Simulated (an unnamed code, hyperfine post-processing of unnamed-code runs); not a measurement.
# MnBr2: paramagnetic NMR shifts

Aim: the shifts that the unpaired electrons of Mn give to the NMR lines of 81Br in MnBr2 at 320 K.

Program: the unnamed code. Level of theory: DFT, r2SCAN, plane-wave PAW, default files (PAW set soft_2), collinear spin, scalar-relativistic. Results are calculated unless marked as measured.

### Step 1. The structure

Symmetry: R-3m, No. 166, trigonal system. Conventional cell: a = 3.875 Å, b = 3.875 Å, c = 19.810 Å, α = 90.00°, β = 90.00°, γ = 120.00°. Nearest to Br lie 3 Mn at 2.70 Å. Nearest to Mn lie 6 Br at 2.70 Å. Farther neighbours and most contacts between anions are not listed.

The cell is a computed entry of the Materials Project; it need not be the form that is stable at ambient conditions. The run's cell holds 6 atoms, a multiple of the primitive cell, so that one ion can be reversed against another. The atoms were relaxed beforehand at this level of theory at fixed cell, with all moments parallel.

### Step 2. Saturated spin state

The hyperfine field is read from the state with all Mn moments parallel, which stands for the saturated paramagnet.

input.yaml

```yaml
crystal:
  lattice:
    - [-3.87450046, 6.71083166, 0.0]
    - [-3.87450047, 0.0, 0.0]
    - [-1.93725023, 1.11847194, 6.60320314]
  atoms:
    - { symbol: Br, position: [0.37130452, 0.74260904, 0.77217288] }
    - { symbol: Br, position: [0.87130452, 0.74260904, 0.77217288] }
    - { symbol: Br, position: [0.12869548, 0.25739096, 0.22782712] }
    - { symbol: Br, position: [0.62869548, 0.25739096, 0.22782712] }
    - { symbol: Mn, position: [0.0, 0.0, 0.0], spin: 5.0 }
    - { symbol: Mn, position: [0.5, 0.0, 0.0], spin: 5.0 }
magnetization:
  spin_polarized: true
kpoints:
  mp_grid: { grid: [6, 6, 6] }
scf:
  lower_state_search: "off"
  occupations: { method: fermi_dirac, width: 0.02 }
hamiltonian:
  xc: r2scan
output:
  efg:
    contact_densities: true
    quadrupole_moments_barn: { Br: 0.2579, Mn: 0.33 }
  forces: false
  write_density: true
  write_potential: true
  elf: true
  volumetric_format: npy
```

On the command line:

```
$ dft run input.yaml --threads 4 --pin off --max-ram 8192MiB --backend cpu --events-out ev --progress --plain --runs-dir out
```

Numbers of over 12 decimals in the logs are rounded to 6 here.

The log of the run:

```text
[a pick of lines, long numbers rounded; other set-up, energy and force rows are left out]
Functional definition: r2SCAN
Crystal: 6 atoms, lattice volume = 171.691 Å³
Basis set: ecut = 500 eV, 4339 PW (Γ), exchange–correlation on 240×120×216 points (64 copies of the dense FFT grid, shifted against one another)
Symmetry: 8 space group operations
Magnetic group: BNS 166.97 (UNI 1327), of the structure as read, at distance tolerance 5.6e-5 Å
k-points: 68 of 216
Functional: x = r2scan, c = r2scan; τ floored in thin density (d = 2e-4 eV/Å³)
SCF iter   1: F=-18711.245282 eV  HF=-19001.069038 eV  |F-HF|=2.90e2  |Δ(HF+E_count)|=         —  Δρ=3.08e-1 (↑6.92e-2 ↓3.08e-1)  dr2=3.18e2  dr2_τ=1.25e0  dr2_m=2.65e1  M=1.724 μB ∫|m|=3.262 μB  β_m=0.30  ethr=3.10e-3  ⟨swp⟩=9.7  Hψ=28227  notcnv=0  defer=1
preconditioner: auto → Kerker (q_TF=auto, 2.277 Å⁻¹)  [metal: Δε(μ)=0.005 eV  Ē_g=10.002 eV  σ=0.020 eV  W_gap=0.06  n_scr=40 (ndim 8)  ℏωp=18.4 eV  f_vac=0.095  D(μ)=9.89/eV (n_scr^D=96)]
SCF iter   2: F=-18979.212123 eV  HF=-18989.292457 eV  |F-HF|=1.01e1  |Δ(HF+E_count)|=    1.18e1  Δρ=6.14e-2 (↑6.14e-2 ↓3.76e-2)  dr2=1.06e1  dr2_τ=6.92e-1  dr2_m=2.92e-1  M=10.000 μB ∫|m|=10.001 μB  β_m=0.30  ethr=3.10e-3  ⟨swp⟩=4.2  Hψ=15885  notcnv=0  defer=411  κ⁻¹=1.0e0(r=1)
preconditioner: auto → Resta (q_TF=auto, 2.277 Å⁻¹)  ε∞=3.8  [insulator: Δε(μ)=2.146 eV  Ē_g=11.041 eV  σ=0.020 eV  W_gap=1.00  n_scr=40 (ndim 8)  ℏωp=18.4 eV  f_vac=0.048  D(μ)=0.00/eV (n_scr^D=0)  ε∞_Penn≈3.8]
SCF iter   3: F=-18984.886305 eV  HF=-18987.311249 eV  |F-HF|=2.42e0  |Δ(HF+E_count)|=    1.98e0  Δρ=2.54e-2 (↑2.50e-2 ↓2.54e-2)  dr2=3.03e0  dr2_τ=7.24e-2  dr2_m=3.02e-2  M=10.000 μB ∫|m|=10.001 μB  β_m=1.20  ethr=3.10e-3  ⟨swp⟩=2.8  Hψ=12842  notcnv=0  defer=487
SCF iter   4: F=-18986.457630 eV  HF=-18986.796625 eV  |F-HF|=3.39e-1  |Δ(HF+E_count)|=   5.15e-1  Δρ=1.37e-2 (↑8.67e-3 ↓1.37e-2)  dr2=7.77e-1  dr2_τ=1.73e-2  dr2_m=1.71e-2  M=10.000 μB ∫|m|=10.005 μB  β_m=1.20  ethr=3.10e-3  ⟨swp⟩=2.6  Hψ=11234  notcnv=0  defer=587  κ⁻¹=1.0e0(r=1)
SCF iter   5: F=-18986.778858 eV  HF=-18986.792897 eV  |F-HF|=1.40e-2  |Δ(HF+E_count)|=   3.73e-3  Δρ=3.60e-3 (↑3.60e-3 ↓3.50e-3)  dr2=1.81e-1  dr2_τ=9.45e-4  dr2_m=6.55e-4  M=10.000 μB ∫|m|=10.007 μB  β_m=1.20  ethr=1.34e-3  ⟨swp⟩=2.6  Hψ=9822  notcnv=0  defer=587  κ⁻¹=4.6e-2(r=2)
SCF iter   6: F=-18986.837972 eV  HF=-18986.828608 eV  |F-HF|=9.36e-3  |Δ(HF+E_count)|=   3.57e-2  Δρ=2.42e-3 (↑2.36e-3 ↓2.42e-3)  dr2=6.21e-2  dr2_τ=2.85e-4  dr2_m=6.85e-4  M=10.000 μB ∫|m|=10.006 μB  β_m=1.20  ethr=3.13e-4  ⟨swp⟩=3.5  Hψ=10696  notcnv=0  defer=586  κ⁻¹=2.4e-2(r=3)
SCF iter   7: F=-18986.855029 eV  HF=-18986.853594 eV  |F-HF|=1.44e-3  |Δ(HF+E_count)|=   2.50e-2  Δρ=9.82e-4 (↑9.67e-4 ↓9.82e-4)  dr2=7.73e-3  dr2_τ=4.34e-5  dr2_m=8.59e-5  M=10.000 μB ∫|m|=10.005 μB  β_m=1.20  ethr=1.07e-4  ⟨swp⟩=3.1  Hψ=11056  notcnv=0  defer=586  κ⁻¹=2.9e-3(r=4)
SCF iter   8: F=-18986.855429 eV  HF=-18986.854437 eV  |F-HF|=9.92e-4  |Δ(HF+E_count)|=   8.43e-4  Δρ=6.89e-4 (↑6.89e-4 ↓6.52e-4)  dr2=3.40e-3  dr2_τ=2.86e-5  dr2_m=5.16e-5  M=10.000 μB ∫|m|=10.005 μB  β_m=1.20  ethr=1.33e-5  ⟨swp⟩=1.7  Hψ=5927  notcnv=0  defer=586  κ⁻¹=5.6e-4(r=5)
SCF iter   9: F=-18986.855798 eV  HF=-18986.855214 eV  |F-HF|=5.83e-4  |Δ(HF+E_count)|=   7.78e-4  Δρ=3.27e-4 (↑3.27e-4 ↓2.77e-4)  dr2=5.21e-4  dr2_τ=6.21e-6  dr2_m=2.79e-5  M=10.000 μB ∫|m|=10.005 μB  β_m=1.20  ethr=5.86e-6  ⟨swp⟩=2.6  Hψ=9536  notcnv=0  defer=586  κ⁻¹=1.1e-4(r=6)
SCF iter  10: F=-18986.855922 eV  HF=-18986.855584 eV  |F-HF|=3.38e-4  |Δ(HF+E_count)|=   3.70e-4  Δρ=1.67e-4 (↑1.66e-4 ↓1.67e-4)  dr2=1.84e-4  dr2_τ=2.01e-6  dr2_m=6.83e-7  M=10.000 μB ∫|m|=10.005 μB  β_m=1.20  ethr=8.98e-7  ⟨swp⟩=2.7  Hψ=9151  notcnv=0  defer=586  κ⁻¹=2.4e-5(r=7)
SCF iter  11: F=-18986.855976 eV  HF=-18986.855946 eV  |F-HF|=2.96e-5  |Δ(HF+E_count)|=   3.62e-4  Δρ=7.24e-5 (↑7.24e-5 ↓6.61e-5)  dr2=2.39e-5  dr2_τ=3.51e-7  dr2_m=1.15e-6  M=10.000 μB ∫|m|=10.005 μB  β_m=1.20  ethr=3.18e-7  ⟨swp⟩=2.0  Hψ=10158  notcnv=0  defer=586  κ⁻¹=4.5e-6(r=8)
SCF iter  12: F=-18986.855783 eV  HF=-18986.855779 eV  |F-HF|=3.84e-6  |Δ(HF+E_count)|=   1.67e-4  Δρ=3.72e-5 (↑3.72e-5 ↓3.69e-5)  dr2=8.28e-6  dr2_τ=1.31e-7  dr2_m=1.14e-8  M=10.000 μB ∫|m|=10.005 μB  β_m=1.20  ethr=4.12e-8  ⟨swp⟩=2.0  Hψ=9361  notcnv=0  defer=586  κ⁻¹=4.6e-6(r=8)
SCF iter  13: F=-18986.855785 eV  HF=-18986.855782 eV  |F-HF|=2.63e-6  |Δ(HF+E_count)|=   3.13e-6  Δρ=1.64e-5 (↑1.64e-5 ↓1.25e-5)  dr2=1.24e-6  dr2_τ=2.36e-8  dr2_m=3.08e-8  M=10.000 μB ∫|m|=10.005 μB  β_m=1.20  ethr=1.43e-8  ⟨swp⟩=2.0  Hψ=7942  notcnv=0  defer=586  κ⁻¹=8.1e-6(r=8)
SCF iter  14: F=-18986.855786 eV  HF=-18986.855785 eV  |F-HF|=6.00e-7  |Δ(HF+E_count)|=   2.54e-6  Δρ=8.77e-6 (↑8.77e-6 ↓6.40e-6)  dr2=2.61e-7  dr2_τ=3.79e-9  dr2_m=6.78e-9  M=10.000 μB ∫|m|=10.005 μB  β_m=1.20  ethr=2.14e-9  ⟨swp⟩=2.0  Hψ=8934  notcnv=0  defer=586  κ⁻¹=1.3e-6(r=8)
SCF iter  15: F=-18986.855786 eV  HF=-18986.855785 eV  |F-HF|=2.27e-7  |Δ(HF+E_count)|=   4.10e-7  Δρ=6.45e-6 (↑6.45e-6 ↓4.29e-6)  dr2=1.37e-7  dr2_τ=1.48e-9  dr2_m=4.27e-9  M=10.000 μB ∫|m|=10.005 μB  β_m=1.20  ethr=1.72e-10  ⟨swp⟩=10.9  Hψ=22080  notcnv=0  κ⁻¹=4.3e-6(r=8)
SCF iter  16: F=-18986.855786 eV  HF=-18986.855786 eV  |F-HF|=1.05e-8  |Δ(HF+E_count)|=   2.59e-7  Δρ=1.17e-6 (↑1.17e-6 ↓1.06e-6)  dr2=5.37e-9  dr2_τ=1.30e-10  dr2_m=3.82e-10  M=10.000 μB ∫|m|=10.005 μB  ethr=1.72e-10  ⟨swp⟩=3.5  Hψ=14256  notcnv=0
SCF 1 converged in 16 iterations: F = -18986.855786 eV  dr2 = 5.37e-9
SCF converged after 16 iterations
Magnetization: 10.0000 μB (34.0000 up, 24.0000 down)
Absolute magnetization: 10.0034 μB (∫|ρ↑−ρ↓|, with the PAW one-centre terms)
Per-site moments (μB) at R_I (Å): [(0.087777, 1.112000), (0.087777, 1.112000), (0.087777, 1.112000), (0.087777, 1.112000), (4.523792, 1.112000), (4.523792, 1.112000)]
Free energy (F): -18986.855786 eV
Fermi energy:    4.971580 eV
--- PAW observables at the nuclei: V_zz in 10²¹ V/m², potentials from the cell's mean, atoms counted from 1 ---
  atom   1  Br V_zz =    -3.600156   η = 0.0041   by run symmetry: allowed   C_q = -22.4506 MHz
            electrostatic potential = -4906.081421 V   contact ρ = 292999.765031 e/Å³   contact ρ_s (e/Å³): all electrons +2.562883, valence +2.348054
  atom   2  Br V_zz =    -3.600156   η = 0.0041   by run symmetry: allowed   C_q = -22.4506 MHz
            electrostatic potential = -4906.081421 V   contact ρ = 292999.765031 e/Å³   contact ρ_s (e/Å³): all electrons +2.562883, valence +2.348054
  atom   3  Br V_zz =    -3.600156   η = 0.0041   by run symmetry: allowed   C_q = -22.4506 MHz
            electrostatic potential = -4906.081421 V   contact ρ = 292999.765031 e/Å³   contact ρ_s (e/Å³): all electrons +2.562883, valence +2.348054
  atom   4  Br V_zz =    -3.600156   η = 0.0041   by run symmetry: allowed   C_q = -22.4506 MHz
            electrostatic potential = -4906.081421 V   contact ρ = 292999.765031 e/Å³   contact ρ_s (e/Å³): all electrons +2.562883, valence +2.348054
  atom   5  Mn V_zz =    +0.418556   η = 0.0032   by run symmetry: allowed   C_q = +3.3398 MHz
            electrostatic potential = -3024.355552 V   contact ρ = 87687.886189 e/Å³   contact ρ_s (e/Å³): all electrons -2.502738, valence +7.658599
  atom   6  Mn V_zz =    +0.418556   η = 0.0032   by run symmetry: allowed   C_q = +3.3398 MHz
            electrostatic potential = -3024.355552 V   contact ρ = 87687.886189 e/Å³   contact ρ_s (e/Å³): all electrons -2.502738, valence +7.658599
--- Band table (eV; the first three rows and the last of 136) ---
  k-point 0 ↑: bands = ["-80.8316", "-80.8314", "-48.3255", "-48.3251", "-48.3220", "-48.3199", "-48.3192", "-48.3191", "-11.7160", "-11.0988", "-11.0711", "-11.0269", "-1.1952", "-1.0709", "-0.2471", "-0.0759", "-0.0759", "0.0136", "0.0856", "1.1224", "1.1441", "1.1441", "1.2034", "1.2917", "1.3352", "1.5402", "1.5494", "2.3267", "2.3267", "2.3523", "3.1976", "3.4599", "3.6253", "3.6253", "7.2887", "8.5581", "9.0610", "10.1043", "11.8076", "11.9591", "11.9591"]
  k-point 1 ↑: bands = ["-80.8316", "-80.8314", "-48.3255", "-48.3251", "-48.3220", "-48.3199", "-48.3192", "-48.3191", "-11.7002", "-11.1189", "-11.0794", "-11.0181", "-1.2283", "-0.9832", "-0.3041", "-0.0732", "-0.0732", "0.0206", "0.1533", "1.1423", "1.1441", "1.1442", "1.2142", "1.2700", "1.3353", "1.5377", "1.5434", "2.1585", "2.3131", "2.3131", "3.2767", "3.4863", "3.6361", "3.6361", "7.5394", "8.3925", "9.0809", "9.9842", "11.6887", "11.8824", "11.9950"]
  k-point 2 ↑: bands = ["-80.8316", "-80.8314", "-48.3255", "-48.3251", "-48.3220", "-48.3199", "-48.3192", "-48.3191", "-11.6650", "-11.1629", "-11.0911", "-11.0053", "-1.2901", "-0.7802", "-0.3826", "-0.0677", "-0.0677", "0.0349", "0.2414", "1.1444", "1.1444", "1.1708", "1.2271", "1.2637", "1.3353", "1.5092", "1.5279", "1.7907", "2.2864", "2.2864", "3.4387", "3.5384", "3.6569", "3.6569", "8.0712", "8.1034", "9.1034", "9.6324", "11.3330", "12.0710", "12.0710"]
  k-point 67 ↓: bands = ["-74.4504", "-74.4504", "-41.9679", "-41.9679", "-41.9661", "-41.9661", "-41.9643", "-41.9643", "-10.9931", "-10.9692", "-10.8482", "-10.8237", "-0.3735", "-0.2767", "-0.0071", "0.1812", "0.5124", "0.6901", "1.1615", "1.2050", "1.2090", "1.4529", "1.7634", "1.8215", "6.8412", "6.8948", "6.9450", "7.0095", "7.1891", "7.2146", "7.5191", "7.6357", "7.7657", "7.8673", "10.5232", "10.7492", "11.0522", "11.6362", "12.1812", "12.5973", "12.8521"]
```

It took 48 s on 4 threads of Arm Neoverse V2, shared host; peak memory 1.4 GiB; 3.1 min of CPU time.

The cell holds 10.00 μB on 2 Mn, so S = 2.50. The contact field is B = (2μ₀/3) μB ρ_s, 7.769 T for 1 e/Å³, and A_iso = γB/(2πS) sums over all ions. The valence part leaves out the polarisation of the shells that the files keep in the core (H has none; for Li and Na most or all inner electrons count as valence):

```tsv
site	atom	atoms in cell	links to Mn	field (T)	valence part (T)	A_iso (MHz)
Br	1	4	bonded to 3 Mn at 2.70 Å	19.9	18.2	91.9
```

Spin density in the ac plane at fractional y = 0.000, with atoms of Mn within 0.2 Å of it.

Ten even steps from '_' (0.0 e/Å³) to '@' (7.6 e/Å³), each cell a mean:
```
##--________________==##--________________--
....__________________....__________________
____________________________________________
____________________________________________
____________________________________________
____________________________________________
____________________________________________
____________________________________________
____________________________________________
____________________________________________
____________________________________________
____________________________________________
____________________________________________
____________________________________________
____________________________________________
____________________________________________
____________________________________________
--..______________..----..______________..--
@@--______________..##@@--______________..##
```
Columns run along a (7.7 Å), rows up along c (7.0 Å). Atoms in or near the plane, at fractional coordinates: Mn at (0.00, 0.00), Mn at (0.50, 0.00).

### Step 3. One ion reversed at a time

Above the ordering point the moments are not free: their couplings set the Weiss constant, which scales every shift. Reversing one ion measures these couplings, and shows at once how much of each shift that ion sends.

input.yaml, the sections that differ from step 2:

```yaml
crystal:
  lattice:
    - [-3.87450046, 6.71083166, 0.0]
    - [-3.87450047, 0.0, 0.0]
    - [-1.93725023, 1.11847194, 6.60320314]
  atoms:
    - { symbol: Br, position: [0.37130452, 0.74260904, 0.77217288] }
    - { symbol: Br, position: [0.87130452, 0.74260904, 0.77217288] }
    - { symbol: Br, position: [0.12869548, 0.25739096, 0.22782712] }
    - { symbol: Br, position: [0.62869548, 0.25739096, 0.22782712] }
    - { symbol: Mn, position: [0.0, 0.0, 0.0], spin: -4.5 }
    - { symbol: Mn, position: [0.5, 0.0, 0.0], spin: 4.5 }
output:
  efg:
    contact_densities: true
    quadrupole_moments_barn: { Br: 0.2579, Mn: 0.33 }
  forces: false
# magnetization, kpoints, scf, hamiltonian: as in step 2
```

The log of the run:

```text
[a pick of lines, long numbers rounded; other set-up, energy and force rows are left out]
[...]
atom   1  Br V_zz =    -3.498006   η = 0.0717   by run symmetry: allowed   C_q = -21.8135 MHz
[...]
atom   2  Br V_zz =    -3.498006   η = 0.0717   by run symmetry: allowed   C_q = -21.8135 MHz
[...]
atom   3  Br V_zz =    -3.498006   η = 0.0717   by run symmetry: allowed   C_q = -21.8135 MHz
[...]
atom   4  Br V_zz =    -3.498006   η = 0.0717   by run symmetry: allowed   C_q = -21.8135 MHz
[...]
atom   5  Mn V_zz =    +0.453063   η = 0.0555   by run symmetry: allowed   C_q = +3.6152 MHz
[...]
atom   6  Mn V_zz =    +0.453063   η = 0.0555   by run symmetry: allowed   C_q = +3.6152 MHz
[...]
```

Wall time 23 s (4 threads); peak memory 1.4 GiB; 89 s of CPU time.

The parallel state has -18986.8558 eV at zero smearing. Each flip reverses one ion with all its periodic images. It gives an energy and, by half the change of the contact field, the share of that set of ions in each shift at 320 K (ppm; atoms of one site can get unlike shares):

```tsv
atom reversed	energy (eV)	change (meV)	Br
Mn5	-18986.8585	-2.7	33600 / 63900
```

In mean-field theory Θ = ΔE (S + 1) / (6 S k_B): Θ = -7 K. Couplings between an ion and its own images are missing, and in this cell images lie no farther than 1.2 times the shortest distance between magnetic ions, so couplings that may matter are lost and this Θ is not relied on. Θ = 0 is used for the shifts.

### Step 4. Cost against result

Spin transfer to the ligands hangs on how far the functional delocalises the open shell, so other levels show how much the fields depend on it.

Contact fields (T) with all moments parallel; times on 4 threads of Arm Neoverse V2, shared host. PBE0 ran on a 4×4×4 mesh, against 6×6×6 for the first row. Each level takes the cutoff that its files ask for.

```tsv
level	moment (μB)	time	Br
r2SCAN	10.00	48 s	19.9
r2SCAN +U Mn 2 eV	10.00	43 s	18.1
r2SCAN, JTH files	10.00	3.1 min	20.2
PBE0	10.00	91 s	16.1
```

### Step 5. Shifts at temperature

The shift is δ = B · g μB (S + 1) / (3 k_B (T − Θ)) with g = 2; at 320 K and Θ = 0 K one tesla gives 4898 ppm. The anisotropy is a sum over point dipoles on the Mn ions, scaled alike; on atoms bound to Mn, spin in their own p shell adds an anisotropy that this leaves out.

```tsv
site	nucleus	δ_iso (ppm)	reduced anisotropy (ppm)	asymmetry
Br	81Br	97500	-384	0.00
```

The reduced anisotropy is δ_zz − δ_iso, with zz the principal value farthest from δ_iso. The Weiss constant adds its own doubt: exchange couplings from semilocal functionals can miss even their sign, and a Θ lower by 100 K would lower every shift by 24 %.

### Step 6. A run that failed

One trial run was spoilt on purpose (a mesh with a zero or a mesh and a spacing).

Edit input.yaml of step 3 so:

```diff
@@ -10,4 +10,4 @@
     - { symbol: Br, position: [0.62869548, 0.25739096, 0.22782712] }
-    - { symbol: Mn, position: [0.0, 0.0, 0.0], spin: -4.5 }
-    - { symbol: Mn, position: [0.5, 0.0, 0.0], spin: 4.5 }
+    - { symbol: Mn, position: [0.0, 0.0, 0.0], spin: 5.0 }
+    - { symbol: Mn, position: [0.5, 0.0, 0.0], spin: 5.0 }
 magnetization:
@@ -15,3 +15,3 @@
 kpoints:
-  mp_grid: { grid: [6, 6, 6] }
+  mp_grid: { grid: [0, 6, 6] }
 scf:
@@ -19,2 +19,3 @@
   occupations: { method: fermi_dirac, width: 0.02 }
+  max_iter: 80
 hamiltonian:
@@ -25,2 +26,2 @@
     quadrupole_moments_barn: { Br: 0.2579, Mn: 0.33 }
-  forces: false
+  forces: true
```

The log of the run:

```text
Error: invalid value for `kpoints.mp_grid.grid`: each dimension must be in 1..=255
```

It took 0.1 s on 4 threads; peak memory 0.083 GiB.

The program refused it. It gives no fields.

### Step 7. Summary of results

| Item | Value |
| --- | --- |
| spin of Mn | 2.50 |
| Weiss constant, mean field (rough, not used) | -7 K |
| 81Br contact shift at 320 K, Θ = 0 K | 97500 ppm |

**Reading.** At 320 K the Mn moments shift 81Br on Br by 97500 ppm, scaled with a pure Curie law. No measured Weiss constant is at hand, and the one from single flips is too rough to scale with, so the shifts are given for a pure Curie law; each 30 K of Θ would move them by about 9 %. Over the levels shown that keep the moment, the field at Br runs from 16.1 T (PBE0) to 20.2 T (r2SCAN, jth). 1 further run of this session (trial settings, or flips that did not finish) is not shown. All this holds only well above the ordering temperature and the strongest exchange, neither of which is computed. The orbital (chemical) shift and the pseudocontact shift from g anisotropy are not included. The dipole sum is for a spherical crystallite; bulk susceptibility, which broadens real lines, and quadrupolar couplings are left out.

[Logs are printed without paths, hosts, clocks, repeated set-up lines and the standing remarks that a program may print on its own settings, such as how far it seeks lower states.]

[Hosts, paths, dates, database ids (printed as entryN), source tags and the programs' standing remarks are cut or masked in the printed files.]
